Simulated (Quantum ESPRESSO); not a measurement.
# Angle-resolved view of monolayer T-GeI2

How far below the vacuum do the levels of monolayer T-GeI2 lie, and where along the normal do they sit?

Method: DFT, PBEsol, plane waves, ultrasoft GBRV pseudopotentials, scalar-relativistic, in the first sound run; inputs show where later runs differ, in Quantum ESPRESSO 7.5.

The database entry behind the starting cell has ideal inner coordinates that were not refined, so it need not match the best structure at ambient conditions.

## 1. The structure

It takes space group P-3m1 (No. 164, trigonal). The conventional cell has a = 4.130 Å, b = 4.130 Å, c = 6.790 Å, α = 90.00°, β = 90.00°, γ = 120.00°. Nearest to I lie 3 Ge at 2.93 Å. Ge has 6 I at 2.93 Å nearest. Farther neighbours and most contacts between anions are not listed.

## 2. The crystal that the slab is cut from

The crystal itself, as given and without relaxation, is the reference for what the surface changes.

Contents of scf.in:

```
&control
  calculation = 'scf'
  prefix = 'pes'
  outdir = './tmp'
  pseudo_dir = './pp'
  tprnfor = .true.
  tstress = .true.
/
&system
  ibrav = 0
  nat = 3
  ntyp = 2
  ecutwfc = 40.0
  ecutrho = 200.0
  occupations = 'smearing'
  nbnd = 18
  smearing = 'fd'
  degauss = 0.00147
/
&electrons
  conv_thr = 1.8e-08
  mixing_beta = 0.5
  electron_maxstep = 120
/
ATOMIC_SPECIES
I 126.9045 i_pbesol_v1.uspp.F.UPF
Ge 72.6300 ge_pbesol_v1.4.uspp.F.UPF
CELL_PARAMETERS angstrom
 4.130000000 0.000000000 0.000000000
 -2.065000000 3.576684918 0.000000000
 0.000000000 0.000000000 6.790000000
ATOMIC_POSITIONS crystal
I 0.666666667 0.333333333 0.750000000
I 0.333333333 0.666666667 0.250000000
Ge 0.000000000 0.000000000 0.000000000
K_POINTS automatic
6 6 4 0 0 0
```

The run is started by

```sh
$ OMP_NUM_THREADS=1 mpirun -n 4 pw.x -nk 4 -in scf.in > scf.out
```

The log of the run:

```text
Program PWSCF v.7.5 starts

     This program is part of the open-source Quantum ESPRESSO suite
     for quantum simulation of materials; please cite
         "P. Giannozzi et al., J. Phys.:Condens. Matter 21 395502 (2009);
         "P. Giannozzi et al., J. Phys.:Condens. Matter 29 465901 (2017);
         "P. Giannozzi et al., J. Chem. Phys. 152 154105 (2020);
          URL
     in publications or presentations arising from this work. More details at

     Parallel version (MPI & OpenMP), running on       4 processor cores
     Number of MPI processes:                 4
     Threads/MPI process:                     1

     MPI processes distributed on     1 nodes
     12383 MiB available memory on the printing compute node when the environment starts

     Current dimensions of program PWSCF are:
     Max number of different atomic species (ntypx) = 10
     Max number of k-points (npk) =  40000
     Max angular momentum in pseudopotentials (lmaxx) =  4
     Message from routine setup:
     using ibrav=0 with symmetry is DISCOURAGED, use correct ibrav instead

     K-points division:     npool     =       4
     Subspace diagonalization in iterative solution of the eigenvalue problem:
     a serial algorithm will be used

     G-vector sticks info
     --------------------
     sticks:   dense  smooth     PW     G-vecs:    dense   smooth      PW
     Sum         847     673    199                32451    23139    3791

     Using Slab Decomposition

     bravais-lattice index     =            0
     lattice parameter (alat)  =       7.8046  a.u.
     unit-cell volume          =     676.8573 (a.u.)^3
     number of atoms/cell      =            3
     number of atomic types    =            2
     number of electrons       =        28.00
     number of Kohn-Sham states=           18
     kinetic-energy cutoff     =      40.0000  Ry
     charge density cutoff     =     200.0000  Ry
     scf convergence threshold =      1.8E-08
     mixing beta               =       0.5000
     number of iterations used =            8  plain     mixing
     Exchange-correlation= SLA  PW   PSX  PSC
                           (   1   4  10   8   0   0   0)

     celldm(1)=   7.804569  celldm(2)=   0.000000  celldm(3)=   0.000000
     celldm(4)=   0.000000  celldm(5)=   0.000000  celldm(6)=   0.000000

     crystal axes: (cart. coord. in units of alat)
               a(1) = (   1.000000   0.000000   0.000000 )
               a(2) = (  -0.500000   0.866025   0.000000 )
               a(3) = (   0.000000   0.000000   1.644068 )

     reciprocal axes: (cart. coord. in units 2 pi/alat)
               b(1) = (  1.000000  0.577350 -0.000000 )
               b(2) = (  0.000000  1.154701  0.000000 )
               b(3) = (  0.000000 -0.000000  0.608247 )

     PseudoPot. # 1 for I  read from file:
     ./pp/i_pbesol_v1.uspp.F.UPF
     Pseudo is Ultrasoft + core correction, Zval =  7.0
     Generated by new atomic code, or converted to UPF format
     Using radial grid of  893 points,  6 beta functions with:
                l(1) =   0
                l(2) =   0
                l(3) =   1
                l(4) =   1
                l(5) =   2
                l(6) =   2
     Q(r) pseudized with  8 coefficients,  rinner =    1.500   1.500   1.500
                                                       1.500   1.500

     PseudoPot. # 2 for Ge read from file:
     ./pp/ge_pbesol_v1.4.uspp.F.UPF
     Pseudo is Ultrasoft + core correction, Zval = 14.0
     Generated by new atomic code, or converted to UPF format
     Using radial grid of  873 points,  6 beta functions with:
                l(1) =   0
                l(2) =   0
                l(3) =   1
                l(4) =   1
                l(5) =   2
                l(6) =   2
     Q(r) pseudized with  8 coefficients,  rinner =    1.400   1.400   1.400
                                                       1.400   1.400

     atomic species   valence    mass     pseudopotential
     I                 7.00   126.90450     I ( 1.00)
     Ge               14.00    72.63000     Ge( 1.00)

     12 Sym. Ops., with inversion, found

   Cartesian axes

     site n.     atom                  positions (alat units)
         1        I      tau(   1) = (   0.5000000   0.2886751   1.2330508  )
         2        I      tau(   2) = (  -0.0000000   0.5773503   0.4110169  )
         3        Ge     tau(   3) = (   0.0000000   0.0000000   0.0000000  )

     number of k points=    24  Fermi-Dirac smearing, width (Ry)=  0.0015
                       cart. coord. in units 2pi/alat
        k(    1) = (   0.0000000   0.0000000   0.0000000), wk =   0.0138889
        k(    2) = (   0.0000000   0.0000000   0.1520619), wk =   0.0277778
        k(    3) = (   0.0000000   0.0000000  -0.3041237), wk =   0.0138889
        k(    4) = (   0.0000000   0.1924501   0.0000000), wk =   0.0833333
        k(    5) = (   0.0000000   0.1924501   0.1520619), wk =   0.0833333
        k(    6) = (   0.0000000   0.1924501  -0.3041237), wk =   0.0833333
        k(    7) = (   0.0000000   0.3849002   0.0000000), wk =   0.0833333
        k(    8) = (   0.0000000   0.3849002   0.1520619), wk =   0.0833333
        k(    9) = (   0.0000000   0.3849002  -0.3041237), wk =   0.0833333
        k(   10) = (   0.0000000  -0.5773503   0.0000000), wk =   0.0416667
        k(   11) = (   0.0000000  -0.5773503   0.1520619), wk =   0.0833333
        k(   12) = (   0.0000000  -0.5773503  -0.3041237), wk =   0.0416667
        k(   13) = (   0.1666667   0.2886751   0.0000000), wk =   0.0833333
        k(   14) = (   0.1666667   0.2886751   0.1520619), wk =   0.1666667
        k(   15) = (   0.1666667   0.2886751  -0.3041237), wk =   0.0833333
        k(   16) = (   0.1666667   0.4811252   0.0000000), wk =   0.1666667
        k(   17) = (   0.1666667   0.4811252   0.1520619), wk =   0.1666667
        k(   18) = (   0.1666667   0.4811252  -0.3041237), wk =   0.1666667
        k(   19) = (   0.3333333   0.5773503   0.0000000), wk =   0.0277778
        k(   20) = (   0.3333333   0.5773503   0.1520619), wk =   0.0555556
        k(   21) = (   0.3333333   0.5773503  -0.3041237), wk =   0.0277778
        k(   22) = (   0.0000000   0.1924501  -0.1520619), wk =   0.0833333
        k(   23) = (   0.0000000   0.3849002  -0.1520619), wk =   0.0833333
        k(   24) = (  -0.1666667   0.4811252  -0.1520619), wk =   0.1666667

     Dense  grid:    32451 G-vectors     FFT dimensions: (  36,  36,  60)

     Smooth grid:    23139 G-vectors     FFT dimensions: (  32,  32,  54)

     Estimated max dynamical RAM per process >      55.03 MB

[...]
Davidson diagonalization with overlap
     ethr =  3.95E-05,  avg # of iterations =  5.4

     total cpu time spent up to now is        1.7 secs

     total energy              =    -343.51630224 Ry
     estimated scf accuracy    <       0.00989414 Ry

     iteration #  2     ecut=    40.00 Ry     beta= 0.50
     Davidson diagonalization with overlap
     ethr =  3.53E-05,  avg # of iterations =  2.0

     total cpu time spent up to now is        2.2 secs

     total energy              =    -343.51760975 Ry
     estimated scf accuracy    <       0.00318603 Ry

     iteration #  3     ecut=    40.00 Ry     beta= 0.50
     Davidson diagonalization with overlap
     ethr =  1.14E-05,  avg # of iterations =  2.0

     total cpu time spent up to now is        2.6 secs

     total energy              =    -343.51825603 Ry
     estimated scf accuracy    <       0.00074460 Ry

     iteration #  4     ecut=    40.00 Ry     beta= 0.50
     Davidson diagonalization with overlap
     ethr =  2.66E-06,  avg # of iterations =  2.0

     total cpu time spent up to now is        3.1 secs

     total energy              =    -343.51835388 Ry
     estimated scf accuracy    <       0.00004499 Ry

     iteration #  5     ecut=    40.00 Ry     beta= 0.50
     Davidson diagonalization with overlap
     ethr =  1.61E-07,  avg # of iterations =  4.0

     total cpu time spent up to now is        3.6 secs

     total energy              =    -343.51836346 Ry
     estimated scf accuracy    <       0.00000067 Ry

     iteration #  6     ecut=    40.00 Ry     beta= 0.50
     Davidson diagonalization with overlap
     ethr =  2.40E-09,  avg # of iterations =  2.7

     total cpu time spent up to now is        4.2 secs

     total energy              =    -343.51836379 Ry
     estimated scf accuracy    <       0.00000014 Ry

     iteration #  7     ecut=    40.00 Ry     beta= 0.50
     Davidson diagonalization with overlap
     ethr =  5.05E-10,  avg # of iterations =  2.0

     total cpu time spent up to now is        4.6 secs

     End of self-consistent calculation

          k = 0.0000 0.0000 0.0000 (  2875 PWs)   bands (ev):

   -19.3987 -19.3987 -19.3927 -19.3902 -19.3902  -8.5965  -7.5046  -2.2530
     3.4770   3.4770   3.6227   3.6299   3.6299   3.6644   6.8996   7.5046
     7.5046  11.1617

          k = 0.0000 0.0000 0.1521 (  2900 PWs)   bands (ev):

   -19.3987 -19.3987 -19.3927 -19.3902 -19.3902  -8.5286  -7.6212  -2.0494
     2.6509   3.4231   3.4231   3.7064   3.7064   4.4804   6.7862   7.4132
     7.4132  11.3719

          k = 0.0000 0.0000-0.3041 (  2870 PWs)   bands (ev):

   -19.3987 -19.3987 -19.3927 -19.3902 -19.3902  -8.4410  -7.7556  -1.8248
     2.1497   3.3896   3.3896   3.7631   3.7631   4.8144   6.6709   7.3249
     7.3249  11.0915

          k = 0.0000 0.1925 0.0000 (  2869 PWs)   bands (ev):

   -19.3997 -19.3984 -19.3922 -19.3903 -19.3897  -8.4017  -7.4114  -2.2997
     1.7606   2.6198   2.8323   3.7223   3.8501   4.7541   7.1210   7.7762
     7.8918  10.7824

          k = 0.0000 0.1925 0.1521 (  2890 PWs)   bands (ev):

   -19.3997 -19.3984 -19.3922 -19.3903 -19.3897  -8.3376  -7.5148  -2.1819
     2.0146   2.6056   2.9197   3.1256   3.7086   4.6302   7.5133   7.8919
     8.0515  10.9506

          k = 0.0000 0.1925-0.3041 (  2888 PWs)   bands (ev):

   -19.3997 -19.3984 -19.3922 -19.3903 -19.3897  -8.2527  -7.6389  -2.0333
     2.0368   2.4547   2.9314   2.9485   3.7062   4.7473   7.4037   7.7877
     8.2616  10.6398

          k = 0.0000 0.3849 0.0000 (  2886 PWs)   bands (ev):

   -19.4019 -19.3980 -19.3918 -19.3899 -19.3884  -7.9067  -7.2510  -2.6695
     0.7709   1.5913   2.2051   3.2792   3.7222   4.2721   7.3587   8.0815
     8.8401   9.6952

          k = 0.0000 0.3849 0.1521 (  2892 PWs)   bands (ev):

   -19.4019 -19.3980 -19.3918 -19.3899 -19.3884  -7.8604  -7.3088  -2.7046
     0.9476   1.8635   2.2856   2.9930   3.5524   3.8155   7.7784   8.3433
     9.2228  10.0171

          k = 0.0000 0.3849-0.3041 (  2884 PWs)   bands (ev):

[...]
8.4397   9.9809

          k = 0.0000-0.5774 0.0000 (  2902 PWs)   bands (ev):

[...]
9.2523   9.4632

          k = 0.0000-0.5774 0.1521 (  2898 PWs)   bands (ev):

[...]
8.5494   9.5674

          k = 0.0000-0.5774-0.3041 (  2896 PWs)   bands (ev):

[...]
8.6411   9.6642

          k = 0.1667 0.2887 0.0000 (  2880 PWs)   bands (ev):

[...]
8.3215  10.7673

          k = 0.1667 0.2887 0.1521 (  2882 PWs)   bands (ev):

[...]
8.6781  10.5529

          k = 0.1667 0.2887-0.3041 (  2896 PWs)   bands (ev):

[...]
8.6881  10.3684

          k = 0.1667 0.4811 0.0000 (  2897 PWs)   bands (ev):

[...]
9.2024  10.1117

          k = 0.1667 0.4811 0.1521 (  2889 PWs)   bands (ev):

[...]
9.0306  10.2649

          k = 0.1667 0.4811-0.3041 (  2902 PWs)   bands (ev):

[...]
8.4829  10.3904

          k = 0.3333 0.5774 0.0000 (  2880 PWs)   bands (ev):

[...]
9.2834  11.1312

          k = 0.3333 0.5774 0.1521 (  2883 PWs)   bands (ev):

[...]
8.9137  11.4178

          k = 0.3333 0.5774-0.3041 (  2922 PWs)   bands (ev):

   -19.4006 -19.4006 -19.3904 -19.3891 -19.3891  -7.2739  -7.2739  -3.1396
     0.6682   0.6682   1.0394   3.4707   3.4707   4.7244   7.8168   7.8168
     8.5329  11.9079

          k = 0.0000 0.1925-0.1521 (  2890 PWs)   bands (ev):

   -19.3997 -19.3984 -19.3922 -19.3903 -19.3897  -8.3362  -7.5176  -2.1556
     1.7413   2.5231   2.8417   3.4946   3.8507   4.9023   7.0806   7.6756
     8.0454  10.5263

          k = 0.0000 0.3849-0.1521 (  2892 PWs)   bands (ev):

   -19.4019 -19.3980 -19.3918 -19.3899 -19.3883  -7.8495  -7.3268  -2.6205
     0.5570   1.7456   2.2548   3.4994   3.6208   4.2663   7.4666   8.0901
     8.1778   9.7310

          k =-0.1667 0.4811-0.1521 (  2889 PWs)   bands (ev):

   -19.4020 -19.3987 -19.3912 -19.3897 -19.3881  -7.5208  -7.2542  -2.9754
     0.4431   1.4586   1.7012   2.8454   3.3681   4.4450   7.8068   8.3191
     8.7330  10.1421

     the Fermi energy is     6.1621 ev

!    total energy              =    -343.51836382 Ry
     estimated scf accuracy    <          7.9E-09 Ry
     smearing contrib. (-TS)   =      -0.00000000 Ry
     internal energy E=F+TS    =    -343.51836382 Ry

     The total energy is F=E-TS. E is the sum of the following terms:
     one-electron contribution =    -185.27161530 Ry
     hartree contribution      =     110.95857764 Ry
     xc contribution           =    -153.33627674 Ry
     ewald contribution        =    -115.86904943 Ry

     convergence has been achieved in   7 iterations

     Forces acting on atoms (cartesian axes, Ry/au):

     atom    1 type  1   force =    -0.00000000   -0.00000000   -0.01154658
     atom    2 type  1   force =     0.00000000    0.00000000    0.01154658
     atom    3 type  2   force =     0.00000000    0.00000000    0.00000000

     Total force =     0.016329     Total SCF correction =     0.000242

     Computing stress (Cartesian axis) and pressure

          total   stress  (Ry/bohr**3)                   (kbar)     P=       18.24
   0.00012475   0.00000000   0.00000000           18.35        0.00        0.00
   0.00000000   0.00012475  -0.00000000            0.00       18.35       -0.00
   0.00000000   0.00000000   0.00012241            0.00        0.00       18.01

     XML data file, charge density, pseudopotentials, collected wavefunctions

     Called by init_run:

     Called by electrons:

     Called by c_bands:

     Called by *egterg:

     Called by h_psi:
                                        0.00s GPU  (     215 calls)

     General routines

     Parallel routines

=------------------------------------------------------------------------------=
   JOB DONE.
=------------------------------------------------------------------------------=
```

Run time: 5.9 s. Hardware: 4 MPI ranks of Arm Neoverse V1, shared host; 23 s of CPU time.

This step gave:

* free energy: -4673.8054 eV
* Fermi energy: 6.162 eV
* pressure: 1.824 GPa
* gap on the k-mesh: 1.769 eV

At this level the gap is 1.77 eV on the k-mesh of the self-consistent run, which can miss the band edges.

(Continued in part 2 of 6.)

[Logs are printed without paths, hosts, clocks, repeated set-up lines and the standing remarks that a program may print on its own settings, such as how far it seeks lower states.]

[Hosts, paths, dates, database ids (printed as entryN), source tags and the programs' standing remarks are cut or masked in the printed files.]

[Maps of the electrostatic potential energy from the unnamed code leave out the sawtooth potential of an applied field or a dipole correction, so their vacuum need not be flat; work functions include it.]
